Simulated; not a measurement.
# Bands by layer and vacuum level of monolayer HfS3, part 3 of 3

Wanted: the bands by layer, the work function or ionisation potential, and valence spectra of monolayer HfS3. Spin–orbit coupling is left out of the bands unless a step names it.

DFT, LDA, plane-wave PAW, default files, scalar-relativistic.

So far, gap on the k-mesh (eV): step 2 (the crystal that the slab is cut from) 0.935.

**4. Bands by layer (continued)**

Broadened DOS, unweighted empty DOS against E, zero at the valence-band maximum; read off at these points:

```csv
E (eV),"broadened DOS, unweighted empty DOS (states/eV/cell)"
-0.96,0
-0.86,0
-0.66,0
-0.56,0
-0.46,0
-0.36,0
-0.16,0
-0.06,2.0e-5
0.04,8.9e-5
0.24,0.00115
0.34,0.00343
0.44,0.00908
0.64,0.0463
0.74,0.0909
0.84,0.166
0.94,0.284
1.14,0.697
1.24,0.992
1.34,1.31
1.54,1.86
1.64,2.03
1.74,2.17
1.94,2.54
2.04,2.81
2.14,3.05
2.24,3.17
2.44,2.85
2.54,2.56
2.64,2.37
2.84,2.71
2.94,3.25
3.04,3.90
3.24,5.23
3.34,5.81
3.44,6.33
3.54,6.80
3.74,7.51
3.84,7.67
```

The spectra weight each projected shell by its atomic cross section (Dirac–Hartree–Slater) and angular factor, for linear light with the analyser at 54.7° from the polarisation. Broadening, on top of any smearing of the DOS itself: a Gaussian of 0.6 eV and a Lorentzian of 0.2 eV plus 0.05 times the binding energy (full widths), Fermi edge at 300 K. Each atom is damped by exp[−depth/(λ cos θ)], θ = 30° from the normal, λ from the universal curve. Curves are cut 10 eV under the photon energy, above any shell that the free atom's threshold puts out of reach, or at the lower edge of the window: 9.5 eV at 21.2 eV, 16.9 eV at 100 eV, 16.9 eV at 1486.7 eV, 16.9 eV at 2984.3 eV and 16.9 eV at 9251.7 eV. A star in tables and legends marks shells that hold the states left over by the projection (0.6 % of the filled ones), a stand-in for orbitals that the files don't project on. Dipole terms alone, which is rough above 3 keV; no background, satellites or final-state effects.

How the area divides among the shells (%):

```csv
shell,21.2 eV,100 eV,1486.7 eV,2984.3 eV,9251.7 eV
S 3s,0.0,8.1,4.5,9.4,29.6
S 3p,56.6,22.3,2.9,3.3,3.7
Hf 6s,0.0,0.1,0.1,0.3,2.5
Hf 5d,43.2,1.6,2.6,5.6,12.8
Hf 4f,0.0,68.0,89.9,81.4,51.1
```

Cross sections used, in Mb an electron:

```csv
shell,21.2 eV,100 eV,1486.7 eV,2984.3 eV,9251.7 eV
S 3s,-,0.12,9.8e-4,2.0e-4,1.0e-5
S 3p,1.1,0.13,2.5e-4,2.7e-5,5.0e-7
Hf 6s,0.019,0.0078,2.0e-4,6.3e-5,7.6e-6
Hf 5d,4.4,0.045,1.0e-3,2.1e-4,7.9e-6
Hf 4f,-,0.39,0.0073,6.3e-4,6.5e-6
```

Regions along c: top from 11.8 to 17.2 Å, middle from 9.0 to 11.8 Å. The top region's edge passes close to a layer, so the weights are only a guide.

States with weight above 0.08 nearest the zero at X of the zone, within the window kept, -5.9 to 4.7 eV (levels that the program groups as degenerate share a row):

```csv
E (eV),"weight, total","weight, top","weight, middle"
-1.82,1.00,0.23,0.53
-1.82,1.00,0.24,0.53
-0.61,1.00,0.39,0.22
-0.61,1.00,0.39,0.22
-0.26,1.00,0.34,0.32
-0.26,1.00,0.34,0.32
1.43,1.00,0.43,0.13
1.43,1.00,0.43,0.13
1.81,1.00,0.27,0.45
1.81,1.00,0.27,0.45
```

States with weight above 0.08 nearest the zero at Γ of the zone, within the window kept, -5.9 to 4.7 eV (levels that the program groups as degenerate share a row):

```csv
E (eV),"weight, total","weight, top","weight, middle"
-2.11,1.00,0.13,0.74
-1.06,1.00,0.25,0.50
-0.78,1.00,0.31,0.38
-0.64,1.00,0.41,0.18
-0.47,1.00,0.43,0.13
-0.35,1.00,0.46,0.08
-0.20,1.00,0.09,0.81
0.00,1.00,0.19,0.62
1.04,1.00,0.26,0.47
1.85,1.00,0.27,0.45
```

States with weight above 0.08 nearest the zero at Y of the zone, within the window kept, -5.9 to 4.7 eV (levels that the program groups as degenerate share a row):

```csv
E (eV),"weight, total","weight, top","weight, middle"
-5.18,2.00,0.90,0.20
-4.03,2.00,0.56,0.88
-3.04,2.00,0.18,1.63
-2.85,2.00,0.63,0.73
-2.05,2.00,0.91,0.17
-1.83,2.00,0.26,1.48
-0.79,2.00,0.71,0.57
3.72,2.00,0.55,0.90
3.85,2.00,0.48,1.02
4.36,2.00,0.72,0.55
```

States with weight above 0.08 nearest the zero at S of the zone, within the window kept, -5.9 to 4.7 eV (levels that the program groups as degenerate share a row):

```csv
E (eV),"weight, total","weight, top","weight, middle"
-3.93,2.00,0.60,0.80
-3.58,2.00,0.64,0.71
-3.14,2.00,0.94,0.12
-2.88,2.00,0.97,0.07
-2.13,2.00,0.23,1.53
-1.46,2.00,0.49,1.01
-1.04,2.00,0.70,0.59
1.58,2.00,0.93,0.14
3.56,2.00,0.42,1.15
3.75,2.00,0.48,1.04
```

The largest force component on a free atom is 0.113 eV/Å. The relaxation held a dispersion term that this run leaves out, so the two needn't agree; the term doesn't enter the levels.

**5. Core holes**

System of this step: HfS3. The cell holds 16 atoms: 12 S and 4 Hf. Cell: a = 5.134 Å, b = 7.198 Å, c = 20.853 Å, α = 90.0°, β = 90.0°, γ = 90.0°. It derives from HfS3. How the cell was made: sheets cut from a layered crystal; 1 sheet. Regions: L1, 4 atoms (4 S); L2, 2 atoms (2 Hf); L3, 2 atoms (2 S); in, 4 atoms (2 S and 2 Hf); rest, 4 atoms (4 S). Vacuum lies along c.

XPS shifts tell sites apart. Each chosen atom gets a core hole in a self-consistent pass of its own, in a cell repeated 1×2×1 to part the hole from its images.

The input, input.yaml:

```yaml
crystal:
  lattice:
    - [5.134011512, 0.0, 0.0]
    - [0.0, 7.1977689, 0.0]
    - [0.0, 0.0, 20.8527257907]
  atoms:
    - { symbol: S, position: [0.3358467729, 0.125, 0.6348446722] }
    - { symbol: S, position: [0.3358467729, 0.625, 0.6348446722] }
    - { symbol: S, position: [0.9292386045, 0.125, 0.6348349436] }
    - { symbol: S, position: [0.9292386045, 0.625, 0.6348349436] }
    - { symbol: Hf, position: [0.1325628549, 0.375, 0.5631086752] }
    - { symbol: Hf, position: [0.1325628549, 0.875, 0.5631086752] }
    - { symbol: S, position: [0.6325569951, 0.375, 0.5236992391] }
    - { symbol: S, position: [0.6325569951, 0.875, 0.5236992391] }
    - { symbol: S, position: [0.1325619689, 0.125, 0.4763007609] }
    - { symbol: S, position: [0.1325619689, 0.625, 0.4763007609] }
    - { symbol: Hf, position: [0.6325561091, 0.125, 0.4368913248] }
    - { symbol: Hf, position: [0.6325561091, 0.625, 0.4368913248] }
    - { symbol: S, position: [0.8358803595, 0.375, 0.3651650564] }
    - { symbol: S, position: [0.8358803595, 0.875, 0.3651650564] }
    - { symbol: S, position: [0.4292721911, 0.375, 0.3651553278] }
    - { symbol: S, position: [0.4292721911, 0.875, 0.3651553278] }
kpoints:
  mp_grid: { grid: [6, 4, 1] }
scf:
  occupations: { method: fermi_dirac, width: 0.02 }
  n_extra_bands: 8
hamiltonian:
  xc: lda
  pseudopotentials: { kind: paw }
output:
  forces: true
  write_potential: true
  volumetric_format: []
  core_levels:
    shells: { Hf: "4f", S: "2p" }
    counted_from: conduction_bottom
    add_spin: false
```

Run with:

```sh
> dft run input.yaml --threads 4 --pin off --max-ram 12288MiB --backend cpu --events-out ev --progress --plain --runs-dir out
```

Numbers of over 12 decimals in the logs are rounded to 6 here.

What it wrote:

```text
[...]
Crystal: 16 atoms, lattice volume = 770.580 Å³
Basis set: ecut = 420 eV, 15081 PW (Γ)
Bands: 96, of which v1, the nominal top of the filled ones, is band 88 counted from 1 (87 counted from 0)
Symmetry: 8 space group operations
[...]
k-points: 12 of 24
[...]
SCF iter   1: F=—  HF=-72361.512709 eV  |F-HF|=—  |Δ(HF+E_count)|=         —  Δρ=5.11e-3  dr2=4.96e-1  ethr=1.77e-3  ⟨swp⟩=8.0  Hψ=5157  notcnv=0
[...]
SCF iter   9: F=-72361.434759 eV  HF=-72361.434759 eV  |F-HF|=3.35e-9  |Δ(HF+E_count)|=   3.99e-8  Δρ=1.04e-6  dr2=1.70e-8  ethr=5.68e-11  ⟨swp⟩=17.0  Hψ=9624  notcnv=0
SCF 1 converged in 9 iterations: F = -72361.434759 eV  dr2 = 1.70e-8
[...]
── core hole 1/4: 2p of S 0 ──
── 2p of S 0: 162.157 eV over the cell without the hole, in 12 iterations ──
── core hole 2/4: 2p of S 2 ──
── 2p of S 2: 162.157 eV over the cell without the hole, in 12 iterations ──
── core hole 3/4: 4f of Hf 4 ──
── 4f of Hf 4: 16.651 eV over the cell without the hole, in 12 iterations ──
── core hole 4/4: 2p of S 6 ──
── 2p of S 6: 161.846 eV over the cell without the hole, in 10 iterations ──
SCF converged after 9 iterations
Free energy (F): -72361.434759 eV
[...]
Internal energy: -72361.434759 eV  (E = F + TS)
E sigma→0 (E₀):  -72361.434759 eV
Fermi energy:    0.765534 eV
[...]
--- Forces (eV/Å), atoms counted from 1 ---
  atom   1  S     -0.00225362    -0.00000000     0.11263294
  atom   2  S     -0.00225362    -0.00000000     0.11263294
  atom   3  S      0.00237472     0.00000000     0.11283491
  atom   4  S      0.00237472     0.00000000     0.11283491
  atom   5  Hf    -0.00016469     0.00000000     0.06790912
  atom   6  Hf    -0.00016469     0.00000000     0.06790912
  atom   7  S      0.00003971     0.00000000     0.02521213
  atom   8  S      0.00003971     0.00000000     0.02521213
  atom   9  S     -0.00003971    -0.00000000    -0.02521213
  atom  10  S     -0.00003971    -0.00000000    -0.02521213
  atom  11  Hf     0.00016469    -0.00000000    -0.06790912
  atom  12  Hf     0.00016469    -0.00000000    -0.06790912
  atom  13  S     -0.00237472    -0.00000000    -0.11283491
  atom  14  S     -0.00237472    -0.00000000    -0.11283491
  atom  15  S      0.00225362     0.00000000    -0.11263294
  atom  16  S      0.00225362     0.00000000    -0.11263294
  max |Σ_I F_I| component: 8.67e-19 eV/Å
--- Band table (eV; the first three rows and the last of 12) ---
  k-point 0: bands = [... 84 lower, -0.2276, -0.1021, 0.0401, 0.2456, 1.2845, 2.0978, 3.8818, 3.9646, ... 4 higher]
  k-point 1: bands = [... 84 lower, -0.5216, -0.4832, -0.1283, 0.0697, 1.8478, 2.6462, 3.6418, 3.6721, ... 4 higher]
  k-point 2: bands = [... 84 lower, -0.5149, -0.5149, -0.3110, -0.3110, 2.8257, 2.8257, 3.3031, 3.3031, ... 4 higher]
  k-point 11: bands = [... 84 lower, -0.5131, -0.5131, -0.5130, -0.5130, 1.7522, 1.7522, 1.7523, 1.7523, ... 4 higher]
--- Core levels from the conduction bottom, as differences alone (as output.core_levels.counted_from types it; a hole's nearest image at 5.1 Å) ---
  the holes have no spin, as output.core_levels.add_spin types it
  atom         alike  shell      binding/eV   shift/eV difference/eV images/eV   SCF
  S 0              4     2p               –     +0.000       162.157         –    12
  S 2              4     2p               –     +0.000       162.157         –    12
  Hf 4             4     4f               –     +0.000        16.651         –    12
  S 6              4     2p               –     -0.311       161.846         –    10
  the dataset of S with a 2p hole: scattering error 0.001 eV (0.001 eV in the local channel); free atom: scalar-relativistic, large and small components
  the two lines of S's 2p: 2p1/2 +0.804 eV and 2p3/2 -0.402 eV off its levels, 1 : 2 in strength
  the dataset of Hf with a 4f hole: scattering error 0.038 eV; free atom: scalar-relativistic, large and small components
  the two lines of Hf's 4f: 4f5/2 +0.952 eV and 4f7/2 -0.714 eV off its levels, 3 : 4 in strength
```

Wall time 77 s (4 threads of Intel Xeon Gold 6455B (Sapphire Rapids), shared host); peak memory 2.2 GiB; 5 min of CPU time.

This step gave:

```
free energy         : -72361.4348 eV
symmetry operations : 8
```

Each level is the free energy with the hole less that without it. The electron stays in the lowest empty state, so these are excitation energies, not binding energies. The hole's nearest image is 5.1 Å away, and the holes carry no spin, so absolute levels are rough.

```csv
atom,region,shell,level (eV),shift (eV),"potential at nucleus, shift (V)",j lines (eV),doubts
S1,layer 1,2p,162.16,+0.31,+0.96,162.96 / 161.75,-
S3,layer 1,2p,162.16,+0.31,+0.96,162.96 / 161.75,-
Hf5,layer 2,4f,16.65,-,+0.00,17.60 / 15.94,dataset error 0.04 eV
S7,layer 3,2p,161.85,+0.00,+0.00,162.65 / 161.44,-
```

Levels of p, d and f shells are means over their two j lines, weighted by degeneracy; the splitting comes from the atom's own solve. Shifts count from the last listed atom of each element. With the electron kept in the cell, its attraction to the hole differs by site and enters these shifts. A higher potential at the nucleus binds core electrons more tightly, so that column is a rough initial-state shift.

The S 2p lines of the listed atoms alone (other atoms of the cell aren't counted), as Gaussians 0.3 eV wide, no depth weighting. Intensity against S 2p level; read off at these points:

```csv
S 2p level (eV),intensity (%)
160.80,1.5e-4
161.00,0.114
161.20,7.88
161.40,47.9
161.60,69.5
161.74,100.0
161.80,92.4
162.00,15.4
162.20,0.272
162.40,3.54
162.60,23.4
162.80,34.0
162.95,50.0
163.00,47.0
163.20,8.51
163.40,0.133
163.60,1.8e-4
```

**6. Constant-energy maps**

System of this step: HfS3. The cell holds 8 atoms: 6 S and 2 Hf. Its edges and angles: a = 5.134 Å, b = 3.599 Å, c = 20.853 Å, α = 90.0°, β = 90.0°, γ = 90.0°. It derives from HfS3. How the cell was made: sheets cut from a layered crystal; 1 sheet. Regions: L1, 2 atoms (2 S); L2, 1 atom (1 Hf); L3, 1 atom (1 S); in, 2 atoms (1 S and 1 Hf); rest, 2 atoms (2 S). Vacuum lies along c.

Analysers record intensity over the zone at fixed energy, so the same weights are taken on a square grid of wave vectors.

The input, input.yaml:

```yaml
crystal:
  lattice:
    - [5.134011512, 0.0, 0.0]
    - [0.0, 3.59888445, 0.0]
    - [0.0, 0.0, 20.8527257907]
  atoms:
    - { symbol: S, position: [0.3358467729, 0.25, 0.6348446722] }
    - { symbol: S, position: [0.9292386045, 0.25, 0.6348349436] }
    - { symbol: Hf, position: [0.1325628549, 0.75, 0.5631086752] }
    - { symbol: S, position: [0.6325569951, 0.75, 0.5236992391] }
    - { symbol: S, position: [0.1325619689, 0.25, 0.4763007609] }
    - { symbol: Hf, position: [0.6325561091, 0.25, 0.4368913248] }
    - { symbol: S, position: [0.8358803595, 0.75, 0.3651650564] }
    - { symbol: S, position: [0.4292721911, 0.75, 0.3651553278] }
kpoints:
  mp_grid: { grid: [6, 8, 1] }
scf:
  occupations: { method: fermi_dirac, width: 0.02 }
  n_extra_bands: 11
hamiltonian:
  xc: lda
  pseudopotentials: { kind: paw }
output:
  forces: true
  write_potential: true
  volumetric_format: []
  eigenstates:
    kpoints:
      - [0.1158942, 0.3802518, 0.0]
      - [0.2264074, 0.3802518, 0.0]
      - [0.3369207, 0.3802518, 0.0]
      - [0.4474339, 0.3802518, 0.0]
      - [-0.4420529, 0.3802518, 0.0]
      - [-0.3315397, 0.3802518, 0.0]
      # [... 73 more points ...]
      - [-0.1105132, 0.0, 0.0]
      - [0.0, 0.0, 0.0]
    e_range: [-3.0, 1.5]
    unfold:
      supercell_matrix: [[1, 0, 0], [0, 1, 0], [0, 0, 1]]
      layers:
        axis: 3
        edges: [0.173334, 0.432773, 0.567227, 0.567618, 0.826665]
```

What it wrote:

```text
[...]
Crystal: 8 atoms, lattice volume = 385.290 Å³
Basis set: ecut = 420 eV, 7517 PW (Γ)
Bands: 55, of which v1, the nominal top of the filled ones, is band 44 counted from 1 (43 counted from 0)
Symmetry: 4 space group operations
[...]
k-points: 20 of 48
[...]
SCF iter   1: F=—  HF=-36180.756752 eV  |F-HF|=—  |Δ(HF+E_count)|=         —  Δρ=5.11e-3  dr2=2.46e-1  ethr=1.77e-3  ⟨swp⟩=8.6  Hψ=5263  notcnv=0  defer=1
[...]
SCF iter   8: F=-36180.717379 eV  HF=-36180.717379 eV  |F-HF|=2.53e-9  |Δ(HF+E_count)|=   4.73e-8  Δρ=2.52e-6  dr2=2.64e-8  ethr=1.14e-10  ⟨swp⟩=18.4  Hψ=9862  notcnv=0
SCF 1 converged in 8 iterations: F = -36180.717379 eV  dr2 = 2.64e-8
[...]
SCF converged after 8 iterations
Free energy (F): -36180.717379 eV
[...]
Internal energy: -36180.717379 eV  (E = F + TS)
E sigma→0 (E₀):  -36180.717379 eV
Fermi energy:    0.765498 eV
[...]
--- Forces (eV/Å), atoms counted from 1 ---
  atom   1  S     -0.00224853     0.00000000     0.11265598
  atom   2  S      0.00236882    -0.00000000     0.11285856
  atom   3  Hf    -0.00016492    -0.00000000     0.06789354
  atom   4  S      0.00003948    -0.00000000     0.02523488
  atom   5  S     -0.00003948    -0.00000000    -0.02523488
  atom   6  Hf     0.00016492    -0.00000000    -0.06789354
  atom   7  S     -0.00236882     0.00000000    -0.11285856
  atom   8  S      0.00224853    -0.00000000    -0.11265598
  max |Σ_I F_I| component: 4.34e-19 eV/Å
--- Band table (eV; the first three rows and the last of 20) ---
  k-point 0: bands = [... 40 lower, -0.2276, -0.1022, 0.0401, 0.2455, 1.2845, 2.0978, 3.8818, 4.0724, ... 7 higher]
  k-point 1: bands = [... 40 lower, -0.5260, -0.5217, -0.1283, 0.0696, 1.8477, 2.6462, 3.9303, 4.2067, ... 7 higher]
  k-point 2: bands = [... 40 lower, -0.8911, -0.6783, -0.5150, -0.3111, 2.8257, 3.3031, 4.2600, 4.3473, ... 7 higher]
  k-point 19: bands = [... 40 lower, -1.2091, -1.2091, -0.7977, -0.7977, 1.8301, 1.8301, 3.8041, 3.8041, ... 7 higher]
```

Wall time 15 s (4 threads); peak memory 1.3 GiB.

Numbers from this step:

- free energy: -36180.7174 eV
- symmetry operations: 4

A(k, E = -0.30 eV), top over kx and ky. Zero: valence-band maximum; centre [0, 0, 0]; axes [1, 0, 0], [0, 1, 0].

Ten even steps from '_' (0.05 eV⁻¹) to '@' (3.60 eV⁻¹):
```
__________________________________
__________________________________
__________________________________
__________________________________
__________________________________
__________________________________
++==::....::++======++::....::==++
++@@##====##@@++==++@@##====##@@++
++++==****==++++++++++==****==++++
++@@##====##@@++==++@@##====##@@++
++==::....::++======++::....::==++
__________________________________
__________________________________
__________________________________
__________________________________
__________________________________
__________________________________
```
Columns: kx (Å⁻¹) from -1.08 to 1.08; rows upwards: ky (Å⁻¹) from -1.08 to 1.08.

A(k, E = -0.80 eV), top over kx and ky. Zero: valence-band maximum; centre [0, 0, 0]; axes [1, 0, 0], [0, 1, 0].

Ten even steps from '_' (0.27 eV⁻¹) to '@' (2.77 eV⁻¹):
```
##++==....==++######++==....==++##
##::..____..::##@@##::..____..::##
##....____....##@@##....____....##
%%++--....--++%%##%%++--....--++%%
==@@@@++++@@%%======%%@@++++@@@@==
--....==--....--%%--....--==....--
**==--****--==**##**==--****--==**
::____....____::%%::____....____::
++____________**++**____________++
::____....____::%%::____....____::
**==--****--==**##**==--****--==**
--....==--....--%%--....--==....--
==@@@@++++@@%%======%%@@++++@@@@==
%%++--....--++%%##%%++--....--++%%
##....____....##@@##....____....##
##::..____..::##@@##::..____..::##
##++==....==++######++==....==++##
```
Columns: kx (Å⁻¹) from -1.08 to 1.08; rows upwards: ky (Å⁻¹) from -1.08 to 1.08.

Levels are drawn here with a half width of 0.08 eV, so heights of A(k,E) don't compare between steps with other widths.

In the map at -0.30 eV the intensity peaks 0.96 Å⁻¹ from the map's centre (the map runs past the first zone), and 24 % of the points pass 30 % of that peak; the grid step of 0.14 Å⁻¹ is coarse against sharp contours.

**7. Outcome**

```
ionisation potential                                           : 6.14 eV
electron affinity (Kohn–Sham)                                  : 5.10 eV
S core shifts among the listed atoms, from the last listed one : +0.00 to +0.31 eV
```

In words: The valence top of monolayer HfS3 lies 6.14 eV below the vacuum and the lowest empty level 5.10 eV. The gap on the path is direct at Γ. The scalar-relativistic gap is 0.10 eV wider than in the crystal as given, the usual direction, since the bands that disperse along the stacking narrow in few sheets; relaxation of the sheet may add to it. Core shifts: S +0.00 to +0.31 eV. Among the sites run, the most bound S 2p level is that of S3 (layer 1), tied with S1, bonded to 2 Hf and 1 S; the least bound, 0.31 eV shallower, that of S7 (layer 3), bonded to 4 Hf. That is the order that electronegative neighbours give as a rule, though screening of the hole enters too. These are excitation energies with the electron kept in the cell, so its attraction to the hole, which differs by site, enters the order. At 21.2 eV the valence spectrum has its highest listed peaks within 9.05 eV at 0.9 eV (S 3p) and 3.8 eV (S 3p). At 1486.7 eV the valence spectrum has its highest listed peak within 13 eV at 11.5 eV (Hf 4f). The shell named is the one with most of the intensity, cross sections included, not always the one with most states there. In the main run, from 1486.7 eV towards hard X-rays the S 3s share grows by 25 points, as its cross section falls more slowly with photon energy than those of the shells it gains on. The structure comes from a computed Materials Project entry, not from a measurement. The in-plane lattice is the parent's, not this functional's own, and band edges are sensitive to such strain. Semilocal functionals put filled localised shells such as Hf 4f too near the top of the filled states. Spin–orbit coupling is left out, which matters for the heavy atoms here. The affinity uses the Kohn–Sham gap, which is too small, so the true affinity is lower and the true ionisation potential usually higher.

[Logs are printed without paths, hosts, clocks, repeated set-up lines and the standing remarks that a program may print on its own settings, such as how far it seeks lower states.]

[Hosts, paths, dates, database ids (printed as entryN), source tags and the programs' standing remarks are cut or masked in the printed files.]

[Maps of the electrostatic potential energy from the program leave out the sawtooth potential of an applied field or a dipole correction, so their vacuum need not be flat; work functions include it.]
